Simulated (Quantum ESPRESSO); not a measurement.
# HfO2 (Fm-3m): what a setting does to the phonons

Wanted: convergence of the phonon frequencies of HfO2 (Fm-3m).

Method: DFT LDA, scalar-relativistic, plane waves, PseudoDojo norm-conserving pseudopotentials, in Quantum ESPRESSO 7.5.

Report form: the programs' logs are mostly left out.

## 1. The starting structure

Symmetry: Fm-3m, No. 225, cubic system. Conventional cell: a = 5.115 Å, b = 5.115 Å, c = 5.115 Å, α = 90.00°, β = 90.00°, γ = 90.00°. Nearest to Hf lie 8 O at 2.21 Å. O has 4 Hf at 2.21 Å nearest. Farther neighbours and most contacts between anions are not listed.

## 2. A probe with smearing

A cheap run with smearing and empty bands tells whether the crystal has a gap, which decides between fixed occupations and smearing later on.

Contents of probe.in:

```
 &control
    calculation='scf',
    prefix='x',
    outdir='./tmp',
    pseudo_dir='./pseudo',
    tprnfor=.true.,
    tstress=.true.,
    verbosity='high',
 /
 &system
    ibrav=2,
    celldm(1)=9.66594913,
    nat=3,
    ntyp=2,
    ecutwfc=92.0,
    occupations='smearing',
    smearing='gaussian',
    degauss=0.01,
 /
 &electrons
    conv_thr=1.0d-07,
    mixing_beta=0.7,
    electron_maxstep=100,
 /
ATOMIC_SPECIES
 Hf    178.4900  Hf.upf
 O      15.9990  O.upf
ATOMIC_POSITIONS crystal
 Hf     0.000000000   0.000000000   0.000000000
 O      0.750000000   0.750000000   0.750000000
 O      0.250000000   0.250000000   0.250000000
K_POINTS automatic
 6 6 6 0 0 0
```

Run with:

```bash
$ OMP_NUM_THREADS=1 mpirun -n 8 pw.x -nk 8 -in probe.in > probe.out
```

Run time: 3.9 s. Hardware: 8 MPI ranks of Arm Neoverse V1, shared host.

Numbers from this step:

| Item | Value |
| --- | --- |
| volume per atom | 11.15 Å³ |
| pressure | -22.04 GPa |
| gap on the k-mesh | 3.559 eV |

A gap of 3.6 eV opens on this mesh, so the crystal is taken as an insulator; the start stands at -22 GPa.

## 3. Relaxation

The relaxation runs at a cutoff a fifth above that of the response, since stress converges more slowly with the basis than frequencies do. Forces and stress are brought to rest with tight thresholds.

Contents of relax.in:

```
 &control
    calculation='vc-relax',
    prefix='x',
    outdir='./tmp',
    pseudo_dir='./pseudo',
    tprnfor=.true.,
    tstress=.true.,
    forc_conv_thr=2.0d-05,
    etot_conv_thr=1.0d-07,
    nstep=40,
 /
 &system
    ibrav=2,
    celldm(1)=9.66594913,
    nat=3,
    ntyp=2,
    ecutwfc=110,
    occupations='fixed',
    nbnd=14,
 /
 &electrons
    conv_thr=1.0d-11,
    mixing_beta=0.7,
    electron_maxstep=100,
 /
 &ions
 /
 &cell
    press_conv_thr=0.2,
 /
ATOMIC_SPECIES
 Hf    178.4900  Hf.upf
 O      15.9990  O.upf
ATOMIC_POSITIONS crystal
 Hf     0.000000000   0.000000000   0.000000000
 O      0.750000000   0.750000000   0.750000000
 O      0.250000000   0.250000000   0.250000000
K_POINTS automatic
 8 8 8 0 0 0
```

Run with:

```bash
$ OMP_NUM_THREADS=1 mpirun -n 8 pw.x -nk 8 -in relax.in > relax.out
```

It took 44 s on 8 MPI ranks; 5.9 min of CPU time.

Relaxation path:

```csv
step,energy less that of the first step (eV),largest force (eV/Å),pressure (GPa),volume (Å³)
1,0.0000,0.0000,-22.02,33.46
2,-0.2020,0.0000,7.11,29.84
3,-0.2168,0.0000,-1.05,30.65
4,-0.2172,0.0000,-0.04,30.54
5,-0.2172,0.0000,0.00,30.54
6,-0.2171,0.0000,0.00,30.54
```

```csv
"conventional cell, symmetrised",before,after,change
a (Å),5.115,4.962,-3.0 %
b (Å),5.115,4.962,-3.0 %
c (Å),5.115,4.962,-3.0 %
volume (Å³/atom),11.15,10.18,-8.7 %
```

The relaxed structure:

```xyz
3
Lattice="-2.4809 0.0000 2.4809 0.0000 2.4809 2.4809 -2.4809 2.4809 0.0000" Properties=species:S:1:pos:R:3 pbc="T T T"
Hf    0.0000    0.0000    0.0000
O    -3.7213    3.7213    3.7213
O    -1.2404    1.2404    1.2404
```

The last row of the table of steps is pw.x's closing run on a basis chosen anew for the final cell, so its energy can jump.

Numbers from this step:

| Quantity | Value |
| --- | --- |
| volume per atom | 10.18 Å³ |
| pressure | 0.001 GPa |
| gap on the k-mesh | 3.797 eV |

The volume changes by -8.7 % from the cell with which this run began.

## 4. Ground state

Perturbation theory inherits every error of the wavefunctions, so the threshold is set near the limit of the arithmetic. With a gap, occupations are fixed, which also allows the response to an electric field.

Contents of scf.in:

```
 &control
    calculation='scf',
    prefix='x',
    outdir='./tmp',
    pseudo_dir='./pseudo',
    tprnfor=.true.,
    tstress=.true.,
 /
 &system
    ibrav=2,
    celldm(1)=9.37628227,
    nat=3,
    ntyp=2,
    ecutwfc=92.0,
    occupations='fixed',
    nbnd=14,
 /
 &electrons
    conv_thr=1.0d-12,
    mixing_beta=0.7,
    electron_maxstep=100,
 /
ATOMIC_SPECIES
 Hf    178.4900  Hf.upf
 O      15.9990  O.upf
ATOMIC_POSITIONS crystal
 Hf     0.000000000   0.000000000   0.000000000
 O      0.750000000   0.750000000   0.750000000
 O      0.250000000   0.250000000   0.250000000
K_POINTS automatic
 8 8 8 0 0 0
```

Run with:

```bash
$ OMP_NUM_THREADS=1 mpirun -n 8 pw.x -nk 8 -in scf.in > scf.out
```

The job ended after 9.5 s (8 MPI ranks).

Read from the output:

```yaml
pressure: -0.002 GPa
```

The cell stands at -0.002 GPa, close enough for phonons.

## 5. Linear response at Γ

At q = 0 one unit cell holds all displacements; symmetry groups them into irreducible representations that are solved one by one. The response to a field gives ε∞ and the Born charges, which polar modes need.

Contents of ph.in:

```
phonons
 &inputph
    prefix='x',
    outdir='./tmp',
    fildyn='g.dyn',
    tr2_ph=1.0d-18,
    epsil=.true.,
 /
0.000000000000 0.000000000000 0.000000000000
```

Run with:

```bash
$ OMP_NUM_THREADS=1 mpirun -n 8 ph.x -nk 8 -in ph.in > ph.out
```

Elapsed: 2.6 min, on 8 MPI ranks; 21 min of CPU time.

This step gave:

| Property | Result |
| --- | --- |
| miss of the charge sum rule | 5.50e-4 e |
| largest acoustic frequency at the zone centre before the sum rule | 1.05 cm⁻¹ |
| highest optical zone-centre mode (no LO-TO term) | 611.6 cm⁻¹ |
| lowest optical zone-centre mode | 258.8 cm⁻¹ |
| mean high-frequency dielectric constant | 5.228 |
| largest Born charge in size (third of the trace) | 5.546 e |

Born charge (rows field, columns displacement), before the sum rule (e), principal values of the symmetric part by kind of site:

```csv
atom,atoms with these values,low,middle,high,mean
Hf1,1,5.55,5.55,5.55,5.55
O2,2,-2.77,-2.77,-2.77,-2.77
```

In full for Hf1:

```
5.55 0.00 0.00
0.00 5.55 0.00
0.00 0.00 5.55
```

High-frequency dielectric tensor:

```
5.23 0.00 0.00
0.00 5.23 0.00
0.00 0.00 5.23
```

The acoustic modes at Γ come out as far as 1.1 cm⁻¹ from zero, where they should vanish, a small numerical error; the Born charges miss their sum rule by 5.5e-4 e, which is good.

## 6. Zone-centre analysis

A rigid shift of the crystal must cost nothing, but grids and finite bases break this; the acoustic sum rule is imposed before the matrix is diagonalised again. With Born charges the intensities follow, and the static dielectric tensor.

Contents of dynmat.in:

```
 &input
    fildyn='g.dyn',
    asr='simple',
    fileig='dynmat.eig',
    lperm=.true.,
 /
```

Run with:

```bash
$ dynmat.x -in dynmat.in > dynmat.out
```

It took 0.45 s on 1 thread.

Numbers from this step:

| Item | Value |
| --- | --- |
| highest optical zone-centre mode (no LO-TO term) | 611.5 cm⁻¹ |
| mean static dielectric constant | 32.50 |

Unit eigenvectors of the mass-weighted matrix after the sum rule; no LO-TO term. The modes at Γ (shares of kinetic energy by element, %):

```csv
mode,frequency (cm⁻¹),symmetry,Hf %,O %
1,0.0,acoustic,85,15
2,0.0,acoustic,85,15
3,0.0,acoustic,85,15
4,258.8,T1u,15,85
5,258.8,T1u,15,85
6,258.8,T1u,15,85
7,611.6,T2g,0,100
8,611.6,T2g,0,100
9,611.6,T2g,0,100
```

Displacements in mode 6 (258.8 cm⁻¹), the largest set to 1:
```
Hf1  0.09 -0.18 -0.09
O2  -0.48  1.00  0.52
O3  -0.48  1.00  0.52
```

Displacements in mode 8 (611.6 cm⁻¹), the largest set to 1:
```
Hf1  0.00  0.00  0.00
O2   0.00  0.00  1.00
O3   0.00  0.00 -1.00
```

Degenerate modes summed, no LO-TO term. Lines of the infrared spectrum (strongest = 100):

```csv
position (cm⁻¹),lines merged,label,"IR intensity, relative"
259,3,T1u,100
612,3,T2g,0.0
```

Static dielectric tensor (ions relaxed, fixed cell):

```
32.50  0.00  0.00
 0.00 32.50  0.00
 0.00  0.00 32.50
```

The rule moves no optical mode by more than 0.1 cm⁻¹.

## 7. The LO-TO splitting (1 0 0)

A longitudinal polar mode sets up a macroscopic field that stiffens it; the term hangs on the direction from which q goes to zero.

Contents of dynmat.in:

```
 &input
    fildyn='g.dyn',
    asr='simple',
    fileig='dynmat.eig',
    q(1)=1.0,
    q(2)=0.0,
    q(3)=0.0,
 /
```

Run with:

```bash
$ dynmat.x -in dynmat.in > dynmat.out
```

The job ended after 0.45 s (1 thread).

Read from the output:

* highest mode moved by the LO-TO term: 645.2 cm⁻¹

Zone-centre frequencies as printed; negative means imaginary. Modes:

```csv
mode,frequency (cm⁻¹)
1,0
2,0
3,0
4,258.8
5,258.8
6,611.5
7,611.5
8,611.5
9,645.2
```

The field moves one mode, from 259 to 645 cm⁻¹; the others stay.

## 8. Ground state, k mesh 4×4×4

The response is a sum over the zone, so the k mesh is scanned at a fixed cell.

scf.in: that of step 4 with these lines changed.

```diff
@@ -30,2 +30,2 @@
 K_POINTS automatic
- 8 8 8 0 0 0
+ 4 4 4 0 0 0
```

Run with:

```bash
$ OMP_NUM_THREADS=1 mpirun -n 8 pw.x -nk 8 -in scf.in > scf.out
```

The job ended after 3.5 s (8 MPI ranks).

## 9. Linear response at Γ, k mesh 4×4×4

It starts from a fresh copy of the ground state of step 8.

ph.in: that of step 5 with these lines changed.

```diff
@@ -4,3 +4,3 @@
     outdir='./tmp',
-    fildyn='g.dyn',
+    fildyn='s.dyn',
     tr2_ph=1.0d-18,
```

Run with:

```bash
$ OMP_NUM_THREADS=1 mpirun -n 8 ph.x -nk 8 -in ph.in > ph.out
```

It took 45 s on 8 MPI ranks.

## 10. Ground state, k mesh 6×6×6

scf.in: that of step 8 with these lines changed.

```diff
@@ -30,2 +30,2 @@
 K_POINTS automatic
- 4 4 4 0 0 0
+ 6 6 6 0 0 0
```

Run with:

```bash
$ OMP_NUM_THREADS=1 mpirun -n 8 pw.x -nk 8 -in scf.in > scf.out
```

Run time: 5.9 s. Hardware: 8 MPI ranks; 47 s of CPU time.

## 11. Zone-centre response, k mesh 6×6×6

It starts from a fresh copy of the ground state of step 10.

ph.in is that of step 9.

Run with:

```bash
$ OMP_NUM_THREADS=1 mpirun -n 8 ph.x -nk 8 -in ph.in > ph.out
```

Run time: 81 s. Hardware: 8 MPI ranks.

## 12. Linear response at Γ, k mesh 8×8×8

It starts from a fresh copy of the ground state of step 4.

ph.in is that of step 11.

It took 2.6 min on 8 MPI ranks; 21 min of CPU time.

The highest optical mode without the LO-TO term lies at 611.6 cm⁻¹, +0.0 from the run before, and the lowest at 258.8 cm⁻¹.

## 13. Self-consistent run for the response, k mesh 10×10×10

scf.in: that of step 10 with these lines changed.

```diff
@@ -30,2 +30,2 @@
 K_POINTS automatic
- 6 6 6 0 0 0
+ 10 10 10 0 0 0
```

Run with:

```bash
$ OMP_NUM_THREADS=1 mpirun -n 8 pw.x -nk 8 -in scf.in > scf.out
```

Elapsed: 13 s, on 8 MPI ranks.

## 14. Linear response at Γ, k mesh 10×10×10

It starts from a fresh copy of the ground state of step 13.

ph.in is that of step 12.

Run with:

```bash
$ OMP_NUM_THREADS=1 mpirun -n 8 ph.x -nk 8 -in ph.in > ph.out
```

The job ended after 3.9 min (8 MPI ranks; 31 min of CPU time).

The highest optical mode without the LO-TO term lies at 611.6 cm⁻¹, +0.0 from the run before, and the lowest at 258.8 cm⁻¹.

## 15. Ground state, k mesh 12×12×12

scf.in: that of step 13 with these lines changed.

```diff
@@ -30,2 +30,2 @@
 K_POINTS automatic
- 10 10 10 0 0 0
+ 12 12 12 0 0 0
```

Run with:

```bash
$ OMP_NUM_THREADS=1 mpirun -n 8 pw.x -nk 8 -in scf.in > scf.out
```

Wall time 23 s (8 MPI ranks).

## 16. Linear response at Γ, k mesh 12×12×12

It starts from a fresh copy of the ground state of step 15.

ph.in is that of step 14.

Run with:

```bash
$ OMP_NUM_THREADS=1 mpirun -n 8 ph.x -nk 8 -in ph.in > ph.out
```

Elapsed: 6 min, on 8 MPI ranks.

The highest optical mode without the LO-TO term lies at 611.5 cm⁻¹, -0.0 from the run before, and the lowest at 258.8 cm⁻¹.

## 17. Self-consistent run for the response, k mesh 14×14×14

scf.in: that of step 15 with these lines changed.

```diff
@@ -30,2 +30,2 @@
 K_POINTS automatic
- 12 12 12 0 0 0
+ 14 14 14 0 0 0
```

Run with:

```bash
$ OMP_NUM_THREADS=1 mpirun -n 8 pw.x -nk 8 -in scf.in > scf.out
```

Run time: 33 s. Hardware: 8 MPI ranks; 4.3 min of CPU time.

## 18. Linear response at Γ, k mesh 14×14×14

It starts from a fresh copy of the ground state of step 17.

ph.in is that of step 16.

Run with:

```bash
$ OMP_NUM_THREADS=1 mpirun -n 8 ph.x -nk 8 -in ph.in > ph.out
```

Run time: 8.6 min. Hardware: 8 MPI ranks.

The highest optical mode without the LO-TO term lies at 611.6 cm⁻¹, +0.0 from the run before, and the lowest at 258.8 cm⁻¹.

## 19. Self-consistent run for the response, k mesh 16×16×16

scf.in: that of step 17 with these lines changed.

```diff
@@ -30,2 +30,2 @@
 K_POINTS automatic
- 14 14 14 0 0 0
+ 16 16 16 0 0 0
```

Run with:

```bash
$ OMP_NUM_THREADS=1 mpirun -n 8 pw.x -nk 8 -in scf.in > scf.out
```

Elapsed: 47 s, on 8 MPI ranks.

## 20. Zone-centre response, k mesh 16×16×16

It starts from a fresh copy of the ground state of step 19.

ph.in is that of step 18.

Run with:

```bash
$ OMP_NUM_THREADS=1 mpirun -n 8 ph.x -nk 8 -in ph.in > ph.out
```

Elapsed: 12 min, on 8 MPI ranks.

The highest optical mode without the LO-TO term lies at 611.5 cm⁻¹, -0.0 from the run before, and the lowest at 258.8 cm⁻¹.

## 21. The series together: k divisions

No sum rule. Series, by row:

```csv
k divisions (longest),mode 1 (cm⁻¹),mode 2 (cm⁻¹),mode 3 (cm⁻¹),mode 4 (cm⁻¹),mode 5 (cm⁻¹),mode 6 (cm⁻¹),mode 7 (cm⁻¹),mode 8 (cm⁻¹),mode 9 (cm⁻¹),mean ε∞,pressure (GPa),CPU time (s)
4,0.81,0.81,0.81,258,258,258,611.3,611.3,611.3,5.249,0,384.2
6,-0.6,-0.6,-0.6,258.7,258.7,258.7,611.5,611.5,611.5,5.23,0,695.6
8,1.05,1.05,1.05,258.8,258.8,258.8,611.6,611.6,611.6,5.228,0,1309
10,0.68,0.68,0.68,258.8,258.8,258.8,611.6,611.6,611.6,5.228,0,1980
12,-0.67,-0.67,-0.67,258.8,258.8,258.8,611.5,611.5,611.5,5.228,0,3083
14,0.89,0.89,0.89,258.8,258.8,258.8,611.6,611.6,611.6,5.228,0,4405
16,0.19,0.19,0.19,258.8,258.8,258.8,611.5,611.5,611.5,5.229,0,6079
```

Shifts of the modes along the series. Table of frequency less that of the tightest run by k divisions:

```csv
k divisions,optical mode 1 (cm⁻¹),optical mode 4 (cm⁻¹)
4.00,-0.81,-0.27
6.00,-0.04,-0.01
8.00,0.01,0.01
10.00,0.01,0.01
12.00,-0.01,0
14.00,0.01,0.01
16.00,0,0
```

The optical modes lie up to 0.8 cm⁻¹ from the reference run of the series, and 0.01 cm⁻¹ in the run next to it. These are the frequencies of ph.x before the sum rule.

## 22. What came out

```
space group after relaxation                                           : Fm-3m
volume per atom                                                        : 10.2 Å³
gap on the k-mesh                                                      : 3.80 eV
highest optical zone-centre mode (no LO-TO term)                       : 611.5 cm⁻¹
lowest optical zone-centre mode                                        : 258.8 cm⁻¹
highest mode moved by the LO-TO term                                   : 645.2 cm⁻¹
mean high-frequency dielectric constant                                : 5.23
largest Born charge in size (third of the trace)                       : 5.55 e
mean static dielectric constant                                        : 32.5
imaginary optical modes at the zone centre (no q mesh in this session) : none
shift between the two tightest values of k divisions                   : 0.0100 cm⁻¹
```

In words: The step to the tightest k divisions moves no mode (acoustic ones at Γ apart) by more than 0.05 cm⁻¹, and from k divisions 4 on these modes hold within 1 cm⁻¹ of the tightest run. Over the series in k divisions the highest listed mode runs from 611.3 to 611.6 cm⁻¹ and the CPU time spans a factor of 16. At the LDA level the optical modes of HfO2 (Fm-3m) at the zone centre (no LO-TO term) run from 259 to 612 cm⁻¹. Along the directions run, the highest mode that the macroscopic field moves lies at 645 cm⁻¹. Lattice motion raises the mean dielectric constant from 5.228 to 32.50. The Born charge of Hf is 5.546 e against a formal charge of +4: displacements drive charge along the bonds, a mark of mixed ionic and covalent bonding and of large LO-TO splittings. Of the 6 optical modes, 3 are infrared active alone and 3 are Raman active alone; inversion symmetry keeps the two sets apart. These are harmonic frequencies at zero temperature: anharmonic shifts and linewidths and thermal expansion are left out. Spin-orbit coupling is left out, which can matter for the heavy elements here.

[Host names and launcher messages were left out of these logs when they were recorded.]

[Logs are printed without paths, hosts, clocks, repeated set-up lines and the standing remarks that a program may print on its own settings, such as how far it seeks lower states.]

[Hosts, paths, dates, database ids (printed as entryN), source tags and the programs' standing remarks are cut or masked in the printed files.]
